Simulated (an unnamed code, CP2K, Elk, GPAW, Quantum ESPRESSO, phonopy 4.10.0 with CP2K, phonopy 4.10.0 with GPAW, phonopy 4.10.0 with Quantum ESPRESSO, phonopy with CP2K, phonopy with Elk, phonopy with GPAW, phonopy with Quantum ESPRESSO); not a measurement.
## HgTe (Coloradoite): frozen phonons in the unit cell

Aim: the zone-centre modes of HgTe (Coloradoite) from the forces on displaced atoms, in more than one program.

Calculated with Quantum ESPRESSO 7.5; DFT LDA, scalar-relativistic, plane waves, JTH PAW pseudopotentials (first level).

Most raw output is cut from this account.

The database entry behind the starting cell differs from later determinations by our own check (about 0.5 % short), so it need not match the best structure at ambient conditions.

### 1. Set-up

Symmetry: F-43m, No. 216, cubic system. The conventional cell has a = 6.429 Å, b = 6.429 Å, c = 6.429 Å, α = 90.00°, β = 90.00°, γ = 90.00°. Nearest to Hg lie 4 Te at 2.78 Å. Te has 4 Hg at 2.78 Å nearest. Farther neighbours and most contacts between anions are not listed.

Coordinates:

```cif
data_structure
_symmetry_space_group_name_H-M 'F-43m'
_symmetry_Int_Tables_number 216
_cell_length_a 6.4290
_cell_length_b 6.4290
_cell_length_c 6.4290
_cell_angle_alpha 90.000
_cell_angle_beta 90.000
_cell_angle_gamma 90.000
_cell_volume 265.72
loop_
_atom_site_label
_atom_site_type_symbol
_atom_site_symmetry_multiplicity
_atom_site_Wyckoff_symbol
_atom_site_fract_x
_atom_site_fract_y
_atom_site_fract_z
_atom_site_occupancy
Hg1 Hg 4 a 0.00000 0.00000 0.00000 1
Te1 Te 4 d 0.25000 0.25000 0.75000 1
```

### 2. A first look

A cheap run with smearing and empty bands tells whether the crystal has a gap, which sets the smearing width and the k meshes later on.

This step: DFT PBEsol, scalar-relativistic, plane waves, PAW; PAW set soft_1 (unnamed code).

input.yaml reads:

```yaml
crystal:
  lattice:
    - [-3.2145, 0.0, 3.2145]
    - [0.0, 3.2145, 3.2145]
    - [-3.2145, 3.2145, 0.0]
  atoms:
    - { symbol: Hg, position: [0.0, 0.0, 0.0] }
    - { symbol: Te, position: [0.25, 0.25, 0.25] }
kpoints:
  mp_grid: { grid: [6, 6, 6] }
hamiltonian:
  xc: pbesol
  pseudopotentials: { kind: paw, paw: { folder: soft_1 }, xc_functional: pbe }
scf:
  occupations: { method: gaussian, width: 0.1 }
output:
  forces: true
  stress: true
  eigenvalues: true
```

Command:

```
$ dft run input.yaml --threads 4 --pin off --max-ram 9216MiB --backend cpu --events-out ev --progress --plain --runs-dir out
```

It took 0.76 s on 4 threads of Intel Xeon at 2.60GHz (Ice Lake), shared host; peak memory 0.41 GiB; 2.2 s of CPU time.

Worked out from the results:

```yaml
pressure: 1.808 GPa
volume_per_atom: 33.22 Å³
gap_on_the_k_mesh: 0 eV
```

No gap opens on this mesh, so smearing is kept; the start stands at 1.8 GPa.

### 3. The level's own cell, Quantum ESPRESSO LDA

A level has its own equilibrium cell, which is sought here; levels that aren't relaxed below take the first one's cell. Plane waves with JTH PAW potentials: the basis doesn't move with the atoms and converges with the cutoff.

This step: DFT LDA, scalar-relativistic, plane waves, JTH PAW pseudopotentials (Quantum ESPRESSO 7.5).

relax.py reads:

```python
import os
import numpy as np
from ase.io import read, write
from ase.calculators.espresso import Espresso, EspressoProfile
from ase.constraints import FixSymmetry
from ase.optimize import BFGS
from ase.filters import FrechetCellFilter

def calculator(label):
    return Espresso(profile=EspressoProfile(command='mpirun -n 4 pw.x -nk 4', pseudo_dir=os.path.abspath('pseudo')), directory=label,
                    pseudopotentials={'Hg': 'Hg.upf', 'Te': 'Te.upf'}, kpts=(12, 12, 12),
                    input_data=dict(ecutwfc=54.0, ecutrho=270.0, occupations='smearing', smearing='fd', degauss=0.00735, conv_thr=1e-10,
                                    mixing_beta=0.7, electron_maxstep=200, tprnfor=True, tstress=True))

atoms = read('POSCAR')
atoms.set_constraint(FixSymmetry(atoms, symprec=1e-3))
atoms.calc = calculator('relax')
opt = BFGS(FrechetCellFilter(atoms), trajectory='relax.traj')
if not opt.run(fmax=0.002, steps=80):
    raise RuntimeError('relaxation not converged')
print('cell', atoms.cell.cellpar().round(4), 'volume per atom', round(atoms.get_volume() / len(atoms), 4))
```

POSCAR reads:

```
Hg Te
 1.0000000000000000
    -3.2145000000000001    0.0000000000000000    3.2145000000000001
     0.0000000000000000    3.2145000000000001    3.2145000000000001
    -3.2145000000000001    3.2145000000000001    0.0000000000000000
 Hg  Te 
   1   1
Direct
 -0.0000000000000000  0.0000000000000000 -0.0000000000000000
  0.2500000000000000  0.2500000000000000  0.2500000000000000
```

Command:

```
$ python relax.py
```

Relaxation path:

```
step  energy less that of the first step (eV)  volume (Å³)
   1                                   0.0000        66.43
   2                                  -0.0002        66.54
   3                                  -0.0006        66.92
```

```
conventional cell, symmetrised  before  after  change
                         a (Å)   6.429  6.445  +0.2 %
                         b (Å)   6.429  6.445  +0.2 %
                         c (Å)   6.429  6.445  +0.2 %
              volume (Å³/atom)   33.22  33.46  +0.7 %
```

The relaxed structure:

```xyz
2
Lattice="-3.2224 0.0000 3.2224 0.0000 3.2224 3.2224 -3.2224 3.2224 0.0000" Properties=species:S:1:pos:R:3 pbc="T T T"
Hg    0.0000    0.0000    0.0000
Te   -1.6112    1.6112    1.6112
```

Worked out from the results:

* volume per atom: 33.46 Å³

The cutoff is raised for this step, since the stress converges more slowly than the forces and a low one would shrink the cell.

### 4. Displaced cells, Quantum ESPRESSO LDA (own cell)

At the zone centre all cells move alike, so single atoms of the unit cell are moved, by 0.01 Å along the few directions that symmetry leaves unlike.

forces.py reads:

```python
import os
import numpy as np
from ase.io import read, write
from ase.calculators.espresso import Espresso, EspressoProfile
from glob import glob

def calculator(label):
    return Espresso(profile=EspressoProfile(command='mpirun -n 4 pw.x -nk 4', pseudo_dir=os.path.abspath('pseudo')), directory=label,
                    pseudopotentials={'Hg': 'Hg.upf', 'Te': 'Te.upf'}, kpts=(12, 12, 12),
                    input_data=dict(ecutwfc=40.0, ecutrho=200.0, occupations='smearing', smearing='fd', degauss=0.00735, conv_thr=1e-10,
                                    mixing_beta=0.7, electron_maxstep=200, tprnfor=True, tstress=False))

forces = []
for name in sorted(glob('POSCAR-*')):
    atoms = read(name, format='vasp')
    atoms.calc = calculator(name.replace('POSCAR', 'disp'))
    forces.append(atoms.get_forces())
    print(name, 'energy', round(atoms.get_potential_energy(), 6), 'eV  largest force', round(float(abs(forces[-1]).max()), 5), 'eV/A', flush=True)
np.save('forces.npy', np.array(forces))
```

POSCAR reads:

```
Hg Te
 1.0000000000000000
    -3.2224327000000010    0.0000000000000000    3.2224327000000015
     0.0000000000000000    3.2224327000000015    3.2224327000000015
    -3.2224327000000010    3.2224327000000015    0.0000000000000000
 Hg  Te 
   1   1
Direct
  0.0000000000000000  0.0000000000000000 -0.0000000000000000
  0.2500000000000000  0.2500000000000000  0.2500000000000000
```

displace.py reads:

```python
import phonopy
from phonopy.interface.calculator import read_crystal_structure, write_supercells_with_displacements

cell, info = read_crystal_structure('POSCAR', interface_mode='vasp')
ph = phonopy.Phonopy(cell, supercell_matrix=[1, 1, 1], primitive_matrix='P')
ph.generate_displacements(distance=0.01)
write_supercells_with_displacements('vasp', ph.supercell, ph.supercells_with_displacements)
ph.save('phonopy_disp.yaml')
print(len(ph.supercells_with_displacements), 'displaced supercells of', len(ph.supercell), 'atoms')
```

Command:

```
$ python displace.py
$ python forces.py
```

The largest force component is 0.028 eV/Å. The forces are taken at 40 Ry, well under the cutoff of the relaxation, so they carry a larger basis error.

### 5. From forces to phonons, Quantum ESPRESSO LDA (own cell)

Forces over shifts give the constants, symmetry fills in the rest, and the drift of the forces is removed so that the acoustic modes vanish at Γ.

phonons.py reads:

```python
import numpy as np
import phonopy

ph = phonopy.load('phonopy_disp.yaml', produce_fc=False, is_nac=False)
f = np.load('forces.npy')
ph.forces = f - f.mean(axis=1, keepdims=True)
ph.produce_force_constants()
ph.symmetrize_force_constants()
ph.run_qpoints([[0, 0, 0]])
print('THz', np.round(ph.qpoints.frequencies[0], 3))
ph.set_irreps([0, 0, 0], degeneracy_tolerance=0.05)
ph.show_irreps()
```

Command:

```
$ python phonons.py
```

Numbers from this step:

| Property | Result |
| --- | --- |
| highest optical zone-centre mode (no LO-TO term) | 118.4 cm⁻¹ |
| lowest optical zone-centre mode | 118.4 cm⁻¹ |

No LO-TO term; unit eigenvectors of the mass-weighted matrix. The modes at Γ (shares of kinetic energy by element, %):

```
mode  frequency (cm⁻¹)  symmetry  Hg %  Te %
   1               0.0        T2    61    39
   2               0.0        T2    61    39
   3               0.0        T2    61    39
   4             118.4        T2    39    61
   5             118.4        T2    39    61
   6             118.4        T2    39    61
```

Displacements in mode 4 (118.4 cm⁻¹), the largest set to 1:
```
Hg1  0.00  0.00 -0.64
Te2  0.00  0.00  1.00
```

The lowest optical mode at Γ lies at 118 cm⁻¹.

### 6. The level's own cell, GPAW LDA

A level has its own equilibrium cell, which is sought here; levels that aren't relaxed below take the first one's cell. Plane waves don't move with the atoms and converge with the cutoff; the PAW setups add fixed atomic parts.

This step: DFT LDA, scalar-relativistic, plane waves, GPAW PAW setups (GPAW 26.7.0).

relax.py reads:

```python
import os
import numpy as np
from ase.io import read, write
from gpaw import GPAW, PW, FermiDirac
from ase.constraints import FixSymmetry
from ase.optimize import BFGS
from ase.filters import FrechetCellFilter

def calculator(label):
    return GPAW(mode=PW(650), xc='LDA', kpts={'size': (12, 12, 12), 'gamma': True}, occupations=FermiDirac(0.1),
                convergence={'forces': 1e-4, 'density': 1e-7}, maxiter=200, txt=label + '.txt')

atoms = read('POSCAR')
atoms.set_constraint(FixSymmetry(atoms, symprec=1e-3))
atoms.calc = calculator('relax')
opt = BFGS(FrechetCellFilter(atoms), trajectory='relax.traj')
if not opt.run(fmax=0.002, steps=80):
    raise RuntimeError('relaxation not converged')
print('cell', atoms.cell.cellpar().round(4), 'volume per atom', round(atoms.get_volume() / len(atoms), 4))
```

POSCAR is that of step 4.

Command:

```
$ mpirun -n 4 gpaw python relax.py
```

Relaxation path:

```
step  energy less that of the first step (eV)  volume (Å³)
   1                                   0.0000        66.92
   2                                  -0.0002        66.82
   3                                  -0.0004        66.45
```

```
conventional cell, symmetrised  before  after  change
                         a (Å)   6.445  6.429  -0.2 %
                         b (Å)   6.445  6.429  -0.2 %
                         c (Å)   6.445  6.429  -0.2 %
              volume (Å³/atom)   33.46  33.22  -0.7 %
```

Final coordinates:

```cif
data_structure
_symmetry_space_group_name_H-M 'P 1'
_symmetry_Int_Tables_number 1
_cell_length_a 4.5463
_cell_length_b 4.5463
_cell_length_c 4.5463
_cell_angle_alpha 60.000
_cell_angle_beta 60.000
_cell_angle_gamma 60.000
_cell_volume 66.45
loop_
_atom_site_label
_atom_site_type_symbol
_atom_site_fract_x
_atom_site_fract_y
_atom_site_fract_z
_atom_site_occupancy
Hg1 Hg 0.00000 0.00000 0.00000 1
Te2 Te 0.25000 0.25000 0.25000 1
```

Worked out from the results:

| Property | Result |
| --- | --- |
| volume per atom | 33.22 Å³ |

Its volume is 0.7 % below that of the first level. The cutoff is raised for this step, since the stress converges more slowly than the forces and a low one would shrink the cell.

### 7. Forces on displaced atoms, GPAW LDA (own cell)

forces.py reads:

```python
import os
import numpy as np
from ase.io import read, write
from gpaw import GPAW, PW, FermiDirac
from glob import glob
from ase.parallel import parprint, world

def calculator(label):
    return GPAW(mode=PW(500), xc='LDA', kpts={'size': (12, 12, 12), 'gamma': True}, occupations=FermiDirac(0.1),
                convergence={'forces': 1e-4, 'density': 1e-7}, maxiter=200, txt=label + '.txt')

forces = []
for name in sorted(glob('POSCAR-*')):
    atoms = read(name, format='vasp')
    atoms.calc = calculator(name.replace('POSCAR', 'disp'))
    forces.append(atoms.get_forces())
    parprint(name, 'energy', round(atoms.get_potential_energy(), 6), 'eV  largest force', round(float(abs(forces[-1]).max()), 5), 'eV/A', flush=True)
if world.rank == 0:
    np.save('forces.npy', np.array(forces))
```

POSCAR reads:

```
Hg Te
 1.0000000000000000
    -3.2147432999999994    0.0000000000000000    3.2147432999999999
     0.0000000000000000    3.2147433000000007    3.2147432999999999
    -3.2147432999999994    3.2147433000000007    0.0000000000000000
 Hg  Te 
   1   1
Direct
  0.0000000000000000  0.0000000000000000 -0.0000000000000000
  0.2500000000000000  0.2500000000000000  0.2500000000000000
```

displace.py is that of step 4.

Command:

```
$ python displace.py
$ mpirun -n 4 gpaw python forces.py
```

Worked out from the results:

| Item | Value |
| --- | --- |
| net force left over, by displaced cell | 0, 0 eV/Å |

The largest force component is 0.027 eV/Å.

### 8. Force constants by phonopy, GPAW LDA (own cell)

phonons.py is that of step 5.

Command:

```
$ python phonons.py
```

Numbers from this step:

```
highest optical zone-centre mode (no LO-TO term) : 116.3 cm⁻¹
lowest optical zone-centre mode                  : 116.3 cm⁻¹
```

No LO-TO term; unit eigenvectors of the mass-weighted matrix. The modes at Γ (shares of kinetic energy by element, %):

```
mode  frequency (cm⁻¹)  symmetry  Hg %  Te %
   1               0.0        T2    61    39
   2               0.0        T2    61    39
   3               0.0        T2    61    39
   4             116.3        T2    39    61
   5             116.3        T2    39    61
   6             116.3        T2    39    61
```

The highest optical mode goes from 118.4 cm⁻¹ in the first level to 116.3 cm⁻¹, in a cell 0.7 % smaller.

### 9. The two compared: Quantum ESPRESSO LDA JTH PAW 40 (own cell) and GPAW LDA 500 (own cell)

Modes are matched by rank at each shared wavevector, so modes of unlike symmetry can be paired where their order differs.

Worked out from the results:

```
root-mean-square difference : 2.12 cm⁻¹
largest difference          : 2.12 cm⁻¹
```

Mode numbers are those of the first run; the acoustic modes at Γ are left out. Frequencies side by side, by row:

```
q (reciprocal lattice)  mode  Quantum ESPRESSO LDA JTH PAW 40 (own cell) (cm⁻¹)  GPAW LDA 500 (own cell) (cm⁻¹)
                 0 0 0     4                                              118.4                           116.3
                 0 0 0     5                                              118.4                           116.3
                 0 0 0     6                                              118.4                           116.3
```

The largest difference on the solved modes is 2.1 cm⁻¹, 1.8 % of the first level's highest frequency.

### 10. Forces on displaced atoms, CP2K PBEsol DZVP-MOLOPT-SR-GTH

Gaussian orbitals (DZVP-MOLOPT-SR-GTH) carry the states and a plane-wave grid the density; both limit the forces.

This step: DFT PBEsol, Gaussian and plane waves, DZVP-MOLOPT-SR-GTH basis, GTH pseudopotentials (CP2K 2026.2).

forces.py reads:

```python
import os
import numpy as np
from ase.io import read, write
from ase.units import Rydberg
from ase.calculators.cp2k import CP2K
from glob import glob

INP = '''&FORCE_EVAL
 &DFT
  &XC
   &XC_FUNCTIONAL 
    &PBE
     PARAMETRIZATION PBESOL
    &END
   &END
  &END
  &MGRID
   REL_CUTOFF 60
  &END
  &QS
   EPS_DEFAULT 1E-12
  &END
  &KPOINTS
   SCHEME MONKHORST-PACK 12 12 12
   GAMMA_CENTERED T
  &END
  &SCF
   EPS_SCF 2E-8
   SCF_GUESS ATOMIC
   ADDED_MOS 8
   &DIAGONALIZATION
   &END
   &MIXING
    METHOD BROYDEN_MIXING
    ALPHA 0.2
    NBUFFER 10
   &END
   &SMEAR
    METHOD FERMI_DIRAC
    ELECTRONIC_TEMPERATURE 1160
   &END
  &END
 &END
&END'''

def calculator(label):
    return CP2K(command='mpirun -n 4 cp2k.psmp -s', label=label, xc=None, basis_set='DZVP-MOLOPT-SR-GTH', basis_set_file='BASIS_MOLOPT',
                potential_file='GTH_POTENTIALS', pseudo_potential='GTH-PBE', cutoff=800 * Rydberg, max_scf=200,
                stress_tensor=False, print_level='MEDIUM', inp=INP)

forces = []
for name in sorted(glob('POSCAR-*')):
    atoms = read(name, format='vasp')
    atoms.calc = calculator(name.replace('POSCAR', 'disp'))
    forces.append(atoms.get_forces())
    print(name, 'energy', round(atoms.get_potential_energy(), 6), 'eV  largest force', round(float(abs(forces[-1]).max()), 5), 'eV/A', flush=True)
    atoms.calc.close()
np.save('forces.npy', np.array(forces))
```

POSCAR reads:

```
Hg Te
 1.0000000000000000
    -3.2224327000000010    0.0000000000000000    3.2224327000000015
     0.0000000000000000    3.2224327000000015    3.2224327000000015
    -3.2224327000000010    3.2224327000000015    0.0000000000000000
 Hg  Te 
   1   1
Direct
  0.0000000000000000  0.0000000000000000 -0.0000000000000000
  0.2500000000000000  0.2500000000000000  0.2500000000000000
```

displace.py is that of step 7.

Command:

```
$ python displace.py
$ python forces.py
```

Numbers from this step:

- net force left over, by displaced cell: 0, 4.00e-5 eV/Å

The largest force component is 0.033 eV/Å.

### 11. Force constants by phonopy, CP2K PBEsol DZVP-MOLOPT-SR-GTH

phonons.py is that of step 8.

Command:

```
$ python phonons.py
```

Numbers from this step:

```yaml
highest_optical_zone_centre_mode_no_lo_to_term: 128.3 cm⁻¹
lowest_optical_zone_centre_mode: 128.3 cm⁻¹
```

No LO-TO term; unit eigenvectors of the mass-weighted matrix. Modes at Γ, with each element's share of the kinetic energy:

```
mode  frequency (cm⁻¹)  symmetry  Hg %  Te %
   1               0.0        T2    61    39
   2               0.0        T2    61    39
   3               0.0        T2    61    39
   4             128.3        T2    39    61
   5             128.3        T2    39    61
   6             128.3        T2    39    61
```

The highest optical mode goes from 118 cm⁻¹ in the first level to 128 cm⁻¹ in the same cell, which was relaxed with LDA and not with PBEsol.

### 12. The two compared: Quantum ESPRESSO LDA JTH PAW 40 (own cell) and CP2K PBEsol DZVP-MOLOPT-SR-GTH 800

Numbers from this step:

```
root-mean-square difference : 9.92 cm⁻¹
largest difference          : 9.92 cm⁻¹
```

Optical modes, paired by symmetry label. Frequencies side by side, by row:

```
q (reciprocal lattice)  mode  Quantum ESPRESSO LDA JTH PAW 40 (own cell) (cm⁻¹)  CP2K PBEsol DZVP-MOLOPT-SR-GTH 800 (cm⁻¹)
                 0 0 0     4                                              118.4                                      128.3
                 0 0 0     5                                              118.4                                      128.3
                 0 0 0     6                                              118.4                                      128.3
```

The largest difference on the solved modes is 9.9 cm⁻¹, 8.4 % of the first level's highest frequency, on a mode that goes from 118 to 128 cm⁻¹.

(Continued in part 2 of 2.)

[Host names and launcher messages were left out of these logs when they were recorded.]

[Logs are printed without paths, hosts, clocks, repeated set-up lines and the standing remarks that a program may print on its own settings, such as how far it seeks lower states.]

[Hosts, paths, dates, database ids (printed as entryN), source tags and the programs' standing remarks are cut or masked in the printed files.]
